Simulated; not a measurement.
# MgRh (Pm-3m): phonon inputs changed

Which inputs matter for the phonons of MgRh (Pm-3m), and which break the run?

Main program and level: unnamed code; DFT PBEsol, scalar-relativistic, plane waves, PAW.

This is a report of a sequence of runs, with most program output left out.

**1. Starting point**

The structure is cubic, space group Pm-3m (No. 221). Conventional cell: a = 3.082 Å, b = 3.082 Å, c = 3.082 Å, α = 90.00°, β = 90.00°, γ = 90.00°. Mg has 8 Rh at 2.67 Å nearest. Nearest to Rh lie 8 Mg at 2.67 Å. Farther neighbours are not listed.

As a file:

```cif
data_structure
_symmetry_space_group_name_H-M 'Pm-3m'
_symmetry_Int_Tables_number 221
_cell_length_a 3.0820
_cell_length_b 3.0820
_cell_length_c 3.0820
_cell_angle_alpha 90.000
_cell_angle_beta 90.000
_cell_angle_gamma 90.000
_cell_volume 29.27
loop_
_atom_site_label
_atom_site_type_symbol
_atom_site_symmetry_multiplicity
_atom_site_Wyckoff_symbol
_atom_site_fract_x
_atom_site_fract_y
_atom_site_fract_z
_atom_site_occupancy
Mg1 Mg 1 a 0.00000 0.00000 0.00000 1
Rh1 Rh 1 b 0.50000 0.50000 0.50000 1
```

**2. Modes at Γ**

The cell comes from relaxations at this level that are not shown. The zone centre comes first: it holds the modes that light can see, as far as symmetry allows. No field response is asked, since the mesh shows no gap.

The input, input.yaml:

```yaml
crystal:
  lattice:
    - [3.0819621163, 0.0, 0.0]
    - [0.0, 3.0819621163, 0.0]
    - [0.0, 0.0, 3.0819621163]
  atoms:
    - { symbol: Mg, position: [0.0, 0.0, 0.0] }
    - { symbol: Rh, position: [0.5, 0.5, 0.5] }
kpoints:
  mp_grid: { grid: [12, 12, 12] }
hamiltonian:
  xc: pbesol
scf:
  occupations: { method: methfessel_paxton, width: 0.15 }
output:
  eigenvalues: true
phonons:
  method: dfpt
```

Started as:

```bash
> dft run input.yaml --threads 4 --pin off --max-ram 7168MiB --backend cpu --events-out ev --progress --plain --runs-dir out
```

Wall time 11 s (4 threads of Intel Xeon Platinum 8488C (Sapphire Rapids), shared host); peak memory 0.62 GiB.

Numbers from this step:

| Property | Result |
| --- | --- |
| volume per atom | 14.64 Å³ |
| gap on the k-mesh | 0 eV |
| sum-rule residual before enforcement | 1.98e-4 eV/Å² |
| point group | m-3m |
| highest optical mode at the zone centre (no LO-TO term) | 286.4 cm⁻¹ |
| lowest optical zone-centre mode | 286.4 cm⁻¹ |

Patterns of degenerate modes are one choice out of their space. Modes at Γ, with each element's share of the kinetic energy:

```
mode  frequency (cm⁻¹)  symmetry  Mg %  Rh %
   1               0.0  acoustic    19    81
   2               0.0  acoustic    19    81
   3               0.0  acoustic    19    81
   4             286.4       T1u    81    19
   5             286.4       T1u    81    19
   6             286.4       T1u    81    19
```

Displacements in mode 4 (286.4 cm⁻¹), the largest set to 1:
```
Mg1  0.00  0.00  1.00
Rh2  0.00  0.00 -0.24
```

Before it was imposed, the acoustic sum rule was missed by 2.0e-4 eV/Å². Small misses are needed for a sound result but don't prove that mesh and cutoff are converged. The lowest optical mode is real, 286 cm⁻¹.

**3. Response at finite wavevector**

Stability and thermal properties need the whole zone. Linear response on a 4×4×4 q mesh gives force constants as far as a supercell of that size would.

input.yaml: that of step 2 with these lines changed.

```diff
@@ -18 +18,8 @@
   method: dfpt
+  qmesh: [4, 4, 4]
+  temperatures: { t_max: 1000, t_step: 50 }
+  qpath:
+    path:
+      - [[0.0, 0.0, 0.0], [0.0, 0.5, 0.0], [0.5, 0.5, 0.0], [0.0, 0.0, 0.0], [0.5, 0.5, 0.5], [0.0, 0.5, 0.0]]
+      - [[0.5, 0.5, 0.5], [0.5, 0.5, 0.0]]
+    npoints: 10
```

It took 4.6 min on 4 threads; peak memory 1.5 GiB.

This step gave:

- sum-rule residual before enforcement: 1.75e-4 eV/Å²
- lowest frequency on the path: 0 cm⁻¹
- highest frequency on the path or at a solved wavevector: 337.7 cm⁻¹
- mean frequency: 205.7 cm⁻¹
- Debye temperature (second moment): 421 K
- logarithmic mean frequency: 180.5 cm⁻¹
- lowest mode on the q mesh (acoustic modes at Γ apart): 59.76 cm⁻¹
- zero-point energy per atom: 38.26 meV
- heat capacity at 300 K: 22.70 J/(mol atoms K)
- vibrational entropy at 300 K: 29.71 J/(mol atoms K)
- edges of the widest gap between branches, on path and mesh: 150, 254.9 cm⁻¹

Frequencies (cm⁻¹) solved at each irreducible wavevector; negative means imaginary. Frequencies by wavevector, by row:

```
q in reciprocal lattice units  star  mode 1  mode 2  mode 3  mode 4  mode 5  mode 6
                        0 0 0     1       0       0       0   286.4   286.4   286.4
                     0 0 0.25     6    88.5    88.5   107.1   275.8   275.8   309.8
                     0 0 -0.5     3   137.9   137.9   145.1   259.5   259.5   337.7
                  0 0.25 0.25    12    59.8   113.5   141.8   267.5   297.7   306.3
                  0 0.25 -0.5    12   106.4   115.4   142.9   256.8   300.9   330.2
                  0 -0.5 -0.5     3    71.2    71.2   149.8   254.9   330.8   330.8
               0.25 0.25 0.25     8   103.6   103.6   138.9   294.8   299.5   299.5
               0.25 0.25 -0.5    12     106   117.9   140.4   290.2   300.4   326.6
               0.25 -0.5 -0.5     6   105.1   105.1   147.1   289.6   325.6   325.6
               -0.5 -0.5 -0.5     1   134.1   134.1   134.1   320.9   320.9   320.9
```

Symmetry leaves 10 wavevectors to solve. The lowest mode among them, the acoustic zeros apart, lies at q = (0, 0.25, 0.25) and is real, 59.8 cm⁻¹.

**4. Test: SCF threshold 0.001 eV**

The change under test: SCF threshold 0.001 eV. Left out, the threshold of a response run is 1e-10 eV or tighter, since second derivatives need a tighter ground state than energies do; the typed value is looser. Against the base run the input also has a 2×2×2 q mesh and a cap on SCF iterations.

input.yaml: that of step 3 with these lines changed.

```diff
@@ -14,2 +14,4 @@
   occupations: { method: methfessel_paxton, width: 0.15 }
+  max_iter: 60
+  convergence: { dr2_threshold: 0.001 }
 output:
@@ -18,3 +20,3 @@
   method: dfpt
-  qmesh: [4, 4, 4]
+  qmesh: [2, 2, 2]
   temperatures: { t_max: 1000, t_step: 50 }
```

The job ended after 44 s (4 threads; peak memory 0.8 GiB).

Numbers from this step:

- sum-rule residual before enforcement: 0.06829 eV/Å²
- highest frequency on the path or at a solved wavevector: 337.6 cm⁻¹
- mean frequency: 206 cm⁻¹
- lowest mode on the q mesh (acoustic modes at Γ apart): 71.2 cm⁻¹
- edges of the widest gap between branches, on path and mesh: 149.8, 254.9 cm⁻¹

Frequencies (cm⁻¹) solved at each irreducible wavevector; negative means imaginary. Frequencies by wavevector, by row:

```
q in reciprocal lattice units  star  mode 1  mode 2  mode 3  mode 4  mode 5  mode 6
                        0 0 0     1       0       0       0   286.4   286.4   286.4
                     0 0 -0.5     3   137.9   137.9     145   259.5   259.5   337.6
                  0 -0.5 -0.5     3    71.2    71.2   149.8   254.9   330.8   330.8
               -0.5 -0.5 -0.5     1     134     134     134   320.9   320.9   320.9
```

Patterns of degenerate modes are one choice out of their space. Modes at Γ, with each element's share of the kinetic energy:

(Unchanged from step 2.)

With SCF threshold 0.001 eV the modes at Γ move by less than 0.1 cm⁻¹. The program converged the ground state far past the typed threshold, as a response run does, so the frequencies hardly move; the sum-rule residuals can still show it.

**5. Test: a typed displacement of 0.08 Å**

The change under test: a typed displacement of 0.08 Å. A short step drowns in force noise and a long one picks up anharmonic terms. Against the base run the input also has finite displacements, to which this key belongs, in place of linear response, in a 2×2×2 supercell.

input.yaml, the sections that differ from step 4:

```yaml
scf:
  occupations: { method: methfessel_paxton, width: 0.15 }
phonons:
  method: fd
  supercell: [2, 2, 2]
  temperatures: { t_max: 1000, t_step: 50 }
  qpath:
    path:
      - [[0.0, 0.0, 0.0], [0.0, 0.5, 0.0], [0.5, 0.5, 0.0], [0.0, 0.0, 0.0], [0.5, 0.5, 0.5], [0.0, 0.5, 0.0]]
      - [[0.5, 0.5, 0.5], [0.5, 0.5, 0.0]]
    npoints: 10
  amplitude: 0.08
# crystal, kpoints, hamiltonian, output: as in step 4
```

Run time: 68 s. Hardware: 4 threads; peak memory 1.7 GiB.

The run was cut off at the time limit after its SCF cycle had converged; no result of it is taken.

The program's message: “Warning: RAYON”

**6. Test: Fermi-Dirac smearing 0.025 eV**

The change under test: Fermi-Dirac smearing 0.025 eV. Smearing changes how the states near the Fermi level or the gap screen a displacement. Against the base run the input also has a 2×2×2 q mesh.

input.yaml, the sections that differ from step 5:

```yaml
scf:
  occupations: { method: fermi_dirac, width: 0.025 }
phonons:
  method: dfpt
  qmesh: [2, 2, 2]
  temperatures: { t_max: 1000, t_step: 50 }
  qpath:
    path:
      - [[0.0, 0.0, 0.0], [0.0, 0.5, 0.0], [0.5, 0.5, 0.0], [0.0, 0.0, 0.0], [0.5, 0.5, 0.5], [0.0, 0.5, 0.0]]
      - [[0.5, 0.5, 0.5], [0.5, 0.5, 0.0]]
    npoints: 10
# crystal, kpoints, hamiltonian, output: as in step 5
```

Run time: 49 s. Hardware: 4 threads; peak memory 0.8 GiB; 2.9 min of CPU time.

Numbers from this step:

| Quantity | Value |
| --- | --- |
| sum-rule residual before enforcement | 2.61e-4 eV/Å² |
| highest frequency on the path or at a solved wavevector | 340.6 cm⁻¹ |
| mean frequency | 206.6 cm⁻¹ |
| highest optical mode at the zone centre (no LO-TO term) | 286.6 cm⁻¹ |
| lowest optical zone-centre mode | 286.6 cm⁻¹ |
| lowest mode on the q mesh (acoustic modes at Γ apart) | 70.9 cm⁻¹ |
| edges of the widest gap between branches, on path and mesh | 150.1, 255 cm⁻¹ |

Frequencies (cm⁻¹) solved at each irreducible wavevector; negative means imaginary. Frequencies by wavevector, by row:

```
q in reciprocal lattice units  star  mode 1  mode 2  mode 3  mode 4  mode 5  mode 6
                        0 0 0     1       0       0       0   286.6   286.6   286.6
                     0 0 -0.5     3     138     138   145.8   259.7   259.7   340.6
                  0 -0.5 -0.5     3    70.9    70.9   150.1     255   330.9   330.9
               -0.5 -0.5 -0.5     1   136.9   136.9   136.9   321.2   321.2   321.2
```

Patterns of degenerate modes are one choice out of their space. The modes at Γ (shares of kinetic energy by element, %):

```
mode  frequency (cm⁻¹)  symmetry  Mg %  Rh %
   1               0.0  acoustic    19    81
   2               0.0  acoustic    19    81
   3               0.0  acoustic    19    81
   4             286.6       T1u    81    19
   5             286.6       T1u    81    19
   6             286.6       T1u    81    19
```

With Fermi-Dirac smearing 0.025 eV the modes at Γ move by up to 0.2 cm⁻¹.

**7. Test: a typed displacement of 0.01 Å**

The change under test: a typed displacement of 0.01 Å. A short step drowns in force noise and a long one picks up anharmonic terms. Against the base run the input also has finite displacements, to which this key belongs, in place of linear response, in a 2×2×2 supercell.

input.yaml, the sections that differ from step 6:

```yaml
scf:
  occupations: { method: methfessel_paxton, width: 0.15 }
phonons:
  method: fd
  supercell: [2, 2, 2]
  temperatures: { t_max: 1000, t_step: 50 }
  qpath:
    path:
      - [[0.0, 0.0, 0.0], [0.0, 0.5, 0.0], [0.5, 0.5, 0.0], [0.0, 0.0, 0.0], [0.5, 0.5, 0.5], [0.0, 0.5, 0.0]]
      - [[0.5, 0.5, 0.5], [0.5, 0.5, 0.0]]
    npoints: 10
  amplitude: 0.01
# crystal, kpoints, hamiltonian, output: as in step 6
```

Wall time 65 s (4 threads); peak memory 1.7 GiB; 4.1 min of CPU time.

This step gave:

```
atoms in the supercell                                  : 16
sum-rule residual before enforcement                    : 5.09e-4 eV/Å²
highest frequency on the path or at a solved wavevector : 337.7 cm⁻¹
mean frequency                                          : 206 cm⁻¹
highest optical mode at the zone centre (no LO-TO term) : 286.4 cm⁻¹
lowest optical zone-centre mode                         : 286.4 cm⁻¹
```

Patterns of degenerate modes are one choice out of their space. The modes at Γ (shares of kinetic energy by element, %):

(Unchanged from step 2.)

With finite displacements and a typed displacement of 0.01 Å in place of linear response, the modes at Γ move by less than 0.1 cm⁻¹.

**8. Results**

```yaml
highest_optical_mode_at_the_zone_centre_no_lo_to_term_base: 286 cm⁻¹
lowest_optical_zone_centre_mode_base: 286 cm⁻¹
highest_optical_mode_at_the_zone_centre_no_lo_to_term_scf_threshold_0p001_ev: 286 cm⁻¹
lowest_optical_zone_centre_mode_scf_threshold_0p001_ev: 286 cm⁻¹
highest_optical_mode_at_the_zone_centre_no_lo_to_term_fermi_dirac_smearing_0p025_ev: 287 cm⁻¹
lowest_optical_zone_centre_mode_fermi_dirac_smearing_0p025_ev: 287 cm⁻¹
highest_optical_mode_at_the_zone_centre_no_lo_to_term_a_typed_displacement_of_0p01_a: 286 cm⁻¹
lowest_optical_zone_centre_mode_a_typed_displacement_of_0p01_a: 286 cm⁻¹
```

In words: With SCF threshold 0.001 eV the modes at Γ move by less than 0.1 cm⁻¹. The program converged the ground state far past the typed threshold, as a response run does, so the frequencies hardly move; the sum-rule residuals can still show it. With a typed displacement of 0.08 Å the run was stopped at its time limit after 68 s, which says nothing on the setting. With Fermi-Dirac smearing 0.025 eV the modes at Γ move by up to 0.2 cm⁻¹. With finite displacements and a typed displacement of 0.01 Å in place of linear response, the modes at Γ move by less than 0.1 cm⁻¹. With no gap, or one that is small against the smearing, the frequencies hang on the k mesh and the smearing, most of all near Kohn anomalies. The phonon runs are without spin polarisation, although the cell has an odd electron count. A phonon run warned that its eigensolver left some bands unconverged in a pass. These are harmonic frequencies at zero temperature: anharmonic shifts, linewidths and thermal expansion are left out.

[Logs are printed without paths, hosts, clocks, repeated set-up lines and the standing remarks that a program may print on its own settings, such as how far it seeks lower states.]

[Hosts, paths, dates, database ids (printed as entryN), source tags and the programs' standing remarks are cut or masked in the printed files.]
